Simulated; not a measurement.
# Monolayer Sc2CCl2: surface electronic structure, part 3 of 3

How far below the vacuum do the levels of monolayer Sc2CCl2 lie, and where along the normal do they sit?

DFT, PBEsol, plane-wave PAW, default files, scalar-relativistic.

So far, ionisation potential, upper face (eV): step 3 (relaxation) 5.87.

### Step 4. Layer-resolved bands, DOS and potential (continued)

Table of broadened DOS, unweighted empty DOS by E, zero at the valence-band maximum; read off at these points:

E (eV), broadened DOS, unweighted empty DOS (states/eV/cell) and a bar:
```
    -0.95       0.00 
    -0.75       0.00 
    -0.55       0.00 
    -0.35       0.00 
    -0.15       0.00 
     0.05       0.00 
     0.25       0.01 
     0.45       0.07 #
     0.65       0.23 ####
     0.85       0.50 ########
     1.05       0.78 ############
     1.15       0.88 ##############
     1.35       0.95 ###############
     1.55       1.06 #################
     1.75       1.30 #####################
     1.95       1.39 ######################
     2.15       1.27 ####################
     2.35       1.42 #######################
     2.55       1.80 #############################
     2.65       1.88 ##############################
     2.75       1.87 ##############################
     2.95       1.74 ############################
     3.15       1.74 ############################
```

The spectra weight each projected shell by its atomic cross section (Dirac–Hartree–Slater) and angular factor, for unpolarised light with the analyser at 54.7° from the beam. Broadening, on top of any smearing of the DOS itself: a Gaussian of 0.15 eV and a Lorentzian of 0.05 eV plus 0.05 times the binding energy (full widths), Fermi edge at 20 K. Each atom is damped by exp[−depth/(λ cos θ)], θ = 0° from the normal, λ from the universal curve. Curves are cut 10 eV under the photon energy, above any shell that the free atom's threshold puts out of reach, or at the lower edge of the window: 7.7 eV at 21.2 eV, 28.8 eV at 150 eV, 28.8 eV at 600 eV, 28.8 eV at 1486.7 eV and 28.8 eV at 5414.7 eV. A star in tables and legends marks shells that hold the states left over by the projection (0.4 % of the filled ones), a stand-in for orbitals that the files don't project on. Dipole terms alone, which is rough above 3 keV; no background, satellites or final-state effects.

Share of each shell in the spectrum's area (%), by photon energy:

```tsv
shell	21.2 eV	150 eV	600 eV	1486.7 eV	5414.7 eV
Cl 3s	0.0	8.1	11.3	18.1	35.9
Cl 3p	61.4	26.7	20.2	16.1	10.2
Sc 4s	0.1	0.3	0.4	0.7	1.6
Sc 3p	0.0	48.9	63.6	62.5	50.5
Sc 3d	19.2	10.9	2.2	0.8	0.2
C 2s	0.1	3.0	1.9	1.7	1.6
C 2p	19.1	2.1	0.4	0.1	0.0
```

Cross sections used, in Mb an electron:

```tsv
shell	21.2 eV	150 eV	600 eV	1486.7 eV	5414.7 eV
Cl 3s	-	0.079	0.0077	0.0012	5.8e-5
Cl 3p	2.7	0.088	0.0047	3.8e-4	5.6e-6
Sc 4s	0.085	0.012	0.0012	2.0e-4	1.1e-5
Sc 3p	-	0.17	0.015	0.0015	2.8e-5
Sc 3d	3.1	0.12	0.0016	5.7e-5	2.6e-7
C 2s	0.58	0.084	0.0035	3.1e-4	6.8e-6
C 2p	2.7	0.024	2.7e-4	9.8e-6	5.9e-8
```

Regions along c: top from 11.5 to 17.3 Å, middle from 9.8 to 11.0 Å. The top region's edge passes close to a layer, so the weights are only a guide.

States with weight above 0.08 nearest the zero at K of the zone, within the window kept, -5.2 to 4.1 eV (levels that the program groups as degenerate share a row):

```tsv
E (eV)	weight, total	weight, top	weight, middle
-4.49	1.00	0.48	0.01
-4.49	1.00	0.48	0.01
-4.26	2.00	0.96	0.06
-3.55	2.00	0.95	0.02
-1.57	2.00	0.18	1.30
-0.64	1.00	0.16	0.32
3.02	1.00	0.32	0.11
3.40	2.00	0.51	0.40
```

States with weight above 0.08 nearest the zero at Γ of the zone, within the window kept, -5.2 to 4.1 eV (levels that the program groups as degenerate share a row):

```tsv
E (eV)	weight, total	weight, top	weight, middle
-4.74	1.00	0.42	0.06
-3.78	1.00	0.46	0.06
-2.46	2.00	0.88	0.13
-2.25	2.00	0.97	0.01
-1.01	1.00	0.24	0.24
0.00	2.00	0.33	0.99
2.52	2.00	0.53	0.31
2.74	1.00	0.31	0.20
4.00	2.00	0.60	0.20
4.05	2.00	0.61	0.17
```

States with weight above 0.08 nearest the zero at M of the zone, within the window kept, -5.2 to 4.1 eV (levels that the program groups as degenerate share a row):

```tsv
E (eV)	weight, total	weight, top	weight, middle
-5.03	1.00	0.49	0.01
-3.78	1.00	0.43	0.07
-3.60	1.00	0.47	0.01
-2.92	1.00	0.47	0.03
-2.86	1.00	0.49	0.00
-1.90	1.00	0.14	0.57
-0.77	1.00	0.17	0.30
-0.30	1.00	0.10	0.65
0.75	1.00	0.27	0.20
3.88	1.00	0.31	0.18
```

The largest force component on a free atom is 0.077 eV/Å. The relaxation held a dispersion term that this run leaves out, so the two needn't agree; the term doesn't enter the levels.

### Step 5. Before relaxation

The unrelaxed cell shows how much of the result comes from relaxation.

input.yaml reads:

```yaml
crystal:
  lattice:
    - [3.443929292, 0.0, 0.0]
    - [-1.721964646, 2.982530256, 0.0]
    - [0.0, 0.0, 20.7910385691]
  atoms:
    - { symbol: Cl, position: [0.333333333, 0.666666667, 0.63926766] }
    - { symbol: Sc, position: [0.666666667, 0.333333333, 0.559165816] }
    - { symbol: C, position: [0.0, 0.0, 0.5] }
    - { symbol: Sc, position: [0.333333333, 0.666666667, 0.440834184] }
    - { symbol: Cl, position: [0.666666667, 0.333333333, 0.36073234] }
kpoints:
  mp_grid: { grid: [12, 12, 1] }
scf:
  occupations: { method: fermi_dirac, width: 0.02 }
  n_extra_bands: 8
hamiltonian:
  xc: pbesol
  pseudopotentials: { kind: paw }
output:
  forces: true
  write_potential: true
  volumetric_format: []
  efg: { contact_densities: true }
  dos:
    projected: true
    de: 0.05
    e_range: [-30, 12]
    method: { smearing: { sigma: 0.12, scheme: gaussian } }
  eigenstates:
    kpoints:
      - [0.33333333, 0.33333333, 0.0]
      - [0.31666667, 0.31666667, 0.0]
      - [0.3, 0.3, 0.0]
      - [0.28333333, 0.28333333, 0.0]
      - [0.26666667, 0.26666667, 0.0]
      - [0.25, 0.25, 0.0]
      # [... 40 more points ...]
      - [0.36666667, 0.26666667, 0.0]
      - [0.35, 0.3, 0.0]
    e_range: [-8.0, 6.0]
    unfold:
      supercell_matrix: [[1, 0, 0], [0, 1, 0], [0, 0, 1]]
      layers:
        axis: 3
        edges: [0.168342, 0.445158, 0.470417, 0.529583, 0.554842, 0.831658]
```

On the command line:

```
$ dft run input.yaml --threads 2 --pin off --max-ram 4096MiB --backend cpu --events-out ev --progress --plain --runs-dir out
```

Numbers of over 12 decimals in the logs are rounded to 6 here.

Output:

```text
[...]
Crystal: 5 atoms, lattice volume = 213.558 Å³
Basis set: ecut = 420 eV, 4113 PW (Γ), exchange–correlation on 48×48×288 points (8 copies of the dense FFT grid, shifted against one another)
Bands: 28, of which v1, the nominal top of the filled ones, is band 20 counted from 1 (19 counted from 0)
Symmetry: 12 space group operations
[...]
k-points: 19 of 144
[...]
SCF iter   1: F=—  HF=-6599.053717 eV  |F-HF|=—  |Δ(HF+E_count)|=         —  Δρ=3.51e-3  dr2=8.06e-2  ethr=1.77e-3  ⟨swp⟩=7.2  Hψ=2573  notcnv=0
[...]
SCF iter   9: F=-6599.038373 eV  HF=-6599.038373 eV  |F-HF|=1.07e-8  |Δ(HF+E_count)|=   3.29e-7  Δρ=2.39e-6  dr2=1.34e-8  ethr=2.50e-10  ⟨swp⟩=15.3  Hψ=4374  notcnv=0
SCF 1 converged in 9 iterations: F = -6599.038373 eV  dr2 = 1.34e-8
[...]
SCF converged after 9 iterations
Free energy (F): -6599.038373 eV
[...]
Internal energy: -6599.038373 eV  (E = F + TS)
E sigma→0 (E₀):  -6599.038373 eV
Fermi energy:    0.071975 eV
[...]
--- Forces (eV/Å), atoms counted from 1 ---
  atom   1  Cl    -0.00000000    -0.00000000    -0.22176508
  atom   2  Sc    -0.00000000     0.00000000    -0.04057717
  atom   3  C     -0.00000000     0.00000000     0.00000000
  atom   4  Sc     0.00000000    -0.00000000     0.04057717
  atom   5  Cl    -0.00000000     0.00000000     0.22176508
  max |Σ_I F_I| component: 2.78e-17 eV/Å
[...]
atom   1  Cl V_zz =    +1.255213   η = 0.0000   by run symmetry: allowed
            electrostatic potential = -1768.445845 V   contact ρ = 24017.783927 e/Å³
  atom   2  Sc V_zz =    +0.261562   η = 0.0000   by run symmetry: allowed
            electrostatic potential = -2359.693365 V   contact ρ = 48426.752041 e/Å³
  atom   3  C  V_zz =    +0.012513   η = 0.0000   by run symmetry: allowed
            electrostatic potential = -407.832926 V   contact ρ = 862.228936 e/Å³
  atom   4  Sc V_zz =    +0.261562   η = 0.0000   by run symmetry: allowed
            electrostatic potential = -2359.693365 V   contact ρ = 48426.752041 e/Å³
  atom   5  Cl V_zz =    +1.255213   η = 0.0000   by run symmetry: allowed
            electrostatic potential = -1768.445845 V   contact ρ = 24017.783927 e/Å³
--- Band table (eV; the first three rows and the last of 19) ---
  k-point 0: bands = [... 16 lower, -2.6165, -1.2345, -0.3393, -0.3393, 2.0981, 2.0981, 2.3889, 3.5056, ... 4 higher]
  k-point 1: bands = [... 16 lower, -2.6565, -1.1922, -0.5742, -0.3986, 1.9720, 2.2131, 2.4564, 3.4287, ... 4 higher]
  k-point 2: bands = [... 16 lower, -2.7647, -1.1534, -1.0193, -0.5141, 1.6115, 2.5089, 2.6474, 3.3928, ... 4 higher]
  k-point 18: bands = [... 16 lower, -3.7977, -1.8387, -1.8387, -0.8864, 2.6071, 2.9090, 2.9090, 3.9615, ... 4 higher]
```

The job ended after 10 s (2 threads of Arm Neoverse V2, shared host; peak memory 0.56 GiB).

This step gave:

- free energy: -6599.0384 eV
- Fermi energy: 0.07198 eV
- gap on the k-mesh: 0.8283 eV
- share of occupied states in no projected shell: 0.0044 of the occupied states in the window
- ionisation potential, upper face: 5.960 eV
- upper vacuum level less the lowest empty level (Kohn–Sham affinity): 5.131 eV
- ionisation potential, lower face: 5.960 eV

A(k,E), total over k along the path and E. Zero: valence-band maximum.

Ten even steps from '_' (0.04 eV⁻¹) to '@' (5.56 eV⁻¹), each cell a mean:
```
::--------==++**####%%@@@@@@%%##**********++==--==++++++--::
==::..__......::----::::::::::::--====--......____....::--==
------::........::--============--::..__________________::--
____..::--------------======--::..____________________....__
__________........____________..::::..______________....____
____________________________________..::......__....________
________________________________________......::..__________
__________________..::------::......________....____________
............::::--------::::------::::::::::------::........
..::::--==========--::::::::::--====--::::::::::::----::::..
------::::::::....__..........__....::::::............::----
..........______......::::::......____......::::::::::::....
__________....--==++##########++==----::::..........________
........--====--====--::..::--====--::----==========::......
==++**##**==--==--::..::::::..::--==--------======++####++==
****==--==****++--::::......::::--++**++--::::::::::::--++**
++======--::......::::::::::::::......--==--::....::--====++
____..__________________________________..::--------::....__
____________________________________________________________
____________________________________________________________
____________________________________________________________
____________________________________________________________
```
Columns: k along the path (Å⁻¹) from 0 to 2.88; rows upwards: E (eV) from -7.29 to 4.02.

Peaks of A(k,E) at the labelled points: for each region the eleven nearest the zero at most, each over 6 % of that point's highest, and the highest may be left out; weight and spread sum the levels within three half widths or 0.3 eV, so near peaks share levels. Peaks of the spectral function, the first 40 of 55 rows:

```tsv
point	weight on	E (eV)	A (1/eV)	weight near the peak	rms spread of levels (eV)
K	total	-4.21	5.335	4	0.1
K	total	-3.47	3.673	2	0
K	total	-1.51	3.326	2	0
K	total	-0.55	1.784	1	0
K	total	3.23	3.868	3	0.142
K	top	-4.21	2.566	1.932	0.1
K	top	-3.47	1.731	0.95	0
K	top	-1.51	0.33	0.177	0
K	top	-0.55	0.299	0.166	0
K	top	3.23	1.042	0.834	0.146
K	middle	-1.51	2.079	1.294	0
K	middle	-0.55	0.589	0.313	0
K	middle	3.23	0.695	0.501	0.125
Γ	total	-4.57	1.734	1	0
Γ	total	-3.65	1.844	1	0
Γ	total	-2.37	5.431	4	0.089
Γ	total	-0.89	1.902	1	0
Γ	total	-0.01	3.358	2	0
Γ	total	2.45	3.905	3	0.137
Γ	total	3.89	7.77	5	0.041
Γ	top	-4.57	0.731	0.42	0
Γ	top	-3.65	0.849	0.466	0
Γ	top	-2.35	2.523	1.87	0.089
Γ	top	-0.89	0.471	0.237	0
Γ	top	-0.01	0.562	0.317	0
Γ	top	2.45	1.079	0.847	0.14
Γ	top	3.89	2.383	1.536	0.041
Γ	middle	-3.65	0.107	0.056	0
Γ	middle	-2.45	0.208	0.119	0.038
Γ	middle	-0.89	0.466	0.24	0
Γ	middle	-0.01	1.609	0.996	0
Γ	middle	2.45	0.627	0.507	0.142
Γ	middle	3.91	0.863	0.555	0.045
M	total	-4.91	2.611	2	0.106
M	total	-3.59	3.023	2	0.086
M	total	-2.85	3.477	2	0.025
M	total	-1.81	1.852	1	0
M	total	-0.65	2.078	2	0.193
M	total	-0.31	2.074	2	0.193
M	total	0.83	1.73	1	0
```

The DOS has structure finer than the step of the table below, so its rows give means over 2 eV, whole bins alone (the curve runs from -28.9 to 3.59 eV). Peaks (eV: height): total -26.8: 33.4, -14.9: 9.42, -3.7: 9.33, -0.7: 8.03; Cl 3p -4.5: 4.12, -3.7: 7.57, -2.8: 4.78; C 2p -1.6: 1.72, -0.7: 4.34; Sc 3d -0.7: 2.67, 1.9: 1.85, 2.5: 2.24, 3.3: 1.99; C 2s -7.8: 2.38.

* holds the states left over by the projection beside any projected weight of its own. Table of DOS by E, zero at the valence-band maximum; means over each step; 7 of 9 lines; values in states/eV/cell:

```tsv
E (eV)	total	Cl 3p	C 2p	Sc 3d	C 2s	Sc 4s	Sc 4p*
-26	4.61	0.0129	0.0228	0.00757	0.00422	0.00841	0
-24	0	0	0	0	0	0	0
-22	0	0	0	0	0	0	0
-20	0	0	0	0	0	0	0
-18	0	0	0	0	0	0	0
-16	0.983	0.00378	9.5e-4	0.0255	5.7e-5	0.0786	0.00663
-14	1.02	0.00314	6.8e-4	0.0456	7.3e-5	0.0196	0.00580
-12	0	0	0	0	0	0	0
-10	1.3e-4	0	0	0	7.0e-5	4.3e-5	2.6e-6
-8	1.000	0.00989	0.00447	0.155	0.652	0.147	0.0227
-6	0.0368	0.0292	0.00118	0.00371	6.0e-5	0.00231	2.8e-4
-4	4.54	3.78	0.108	0.397	0.0318	0.131	0.0502
-2	2.38	1.38	0.520	0.388	0.00583	0.0434	0.0395
0	2.10	0.171	1.10	0.765	7.6e-4	0.0232	0.0412
2	1.45	0.0831	0.0542	1.28	2.3e-4	0.00270	0.0337
```

From the valence-band maximum. Planar mean, electrostatic potential against z:

z (Å), planar mean, electrostatic potential (eV) and a bar from the least value:
```
      0.0        6.0 ##############################
      0.5        6.0 ##############################
      1.0        6.0 ##############################
      1.5        6.0 ##############################
      2.0        6.0 ##############################
      2.5        6.0 ##############################
      3.0        6.0 ##############################
      3.5        6.0 ##############################
      4.0        6.0 ##############################
      4.5        6.0 ##############################
      5.0        6.0 ##############################
      5.5        5.9 ##############################
      6.0        5.7 ##############################
      6.5        4.5 ###########################
      7.0       -1.5 ################
      7.5       -6.6 #######
      8.0       -4.1 ###########
      8.5       -3.7 ############
      9.0      -10.0 
      9.5       -7.8 ####
     10.0       -4.2 ###########
     10.5       -5.5 #########
     11.0       -4.4 ###########
     11.5      -10.1 
     12.0       -7.6 #####
     12.5       -2.6 ##############
     13.0       -5.8 ########
     13.5       -5.3 #########
     14.0        1.8 ######################
     14.5        5.2 #############################
     15.0        5.8 ##############################
     15.5        5.9 ##############################
     16.0        6.0 ##############################
     16.5        6.0 ##############################
     17.0        6.0 ##############################
     17.5        6.0 ##############################
     18.0        6.0 ##############################
     18.5        6.0 ##############################
     19.0        6.0 ##############################
     19.5        6.0 ##############################
     20.0        6.0 ##############################
     20.5        6.0 ##############################
```

Side by side:

```tsv
quantity	this run	base run	difference
ionisation potential, upper face (eV)	5.9598	5.8762	0.0836
upper vacuum level less the lowest empty level (Kohn–Sham affinity) (eV)	5.1314	5.1267	0.00470
gap on the k-mesh (eV)	0.82834	0.74953	0.0788
```

The two runs differ clearly in the gap on the k-mesh: 0.828 eV against 0.750 eV.

### Step 6. Outcome

- ionisation potential: 5.88 eV
- electron affinity (Kohn–Sham): 5.13 eV

What this shows: The valence top of monolayer Sc2CCl2 lies 5.88 eV below the vacuum and the lowest empty level 5.13 eV. The gap on the path is indirect, from Γ to M. At 1486.7 eV the valence spectrum has its highest listed peaks within 13 eV at 2.9 eV (Cl 3p), 3.7 eV (Cl 3p) and 4.6 eV (Cl 3p), and the deeper Sc 3p line at 26.7 eV is higher still (without the spin–orbit splitting that a measurement shows). The shell named is the one with most of the intensity, cross sections included, not always the one with most states there. In the main run, from 1486.7 eV towards hard X-rays the Cl 3s share grows by 18 points, as its cross section falls more slowly with photon energy than those of the shells it gains on. With the starting cell and positions, the ionisation potential moves from 5.88 to 5.96 eV. The structure comes from a computed Materials Project entry, not from a measurement. The affinity uses the Kohn–Sham gap, which is too small, so the true affinity is lower and the true ionisation potential usually higher.

[Logs are printed without paths, hosts, clocks, repeated set-up lines and the standing remarks that a program may print on its own settings, such as how far it seeks lower states.]

[Hosts, paths, dates, database ids (printed as entryN), source tags and the programs' standing remarks are cut or masked in the printed files.]

[Maps of the electrostatic potential energy from the program leave out the sawtooth potential of an applied field or a dipole correction, so their vacuum need not be flat; work functions include it.]
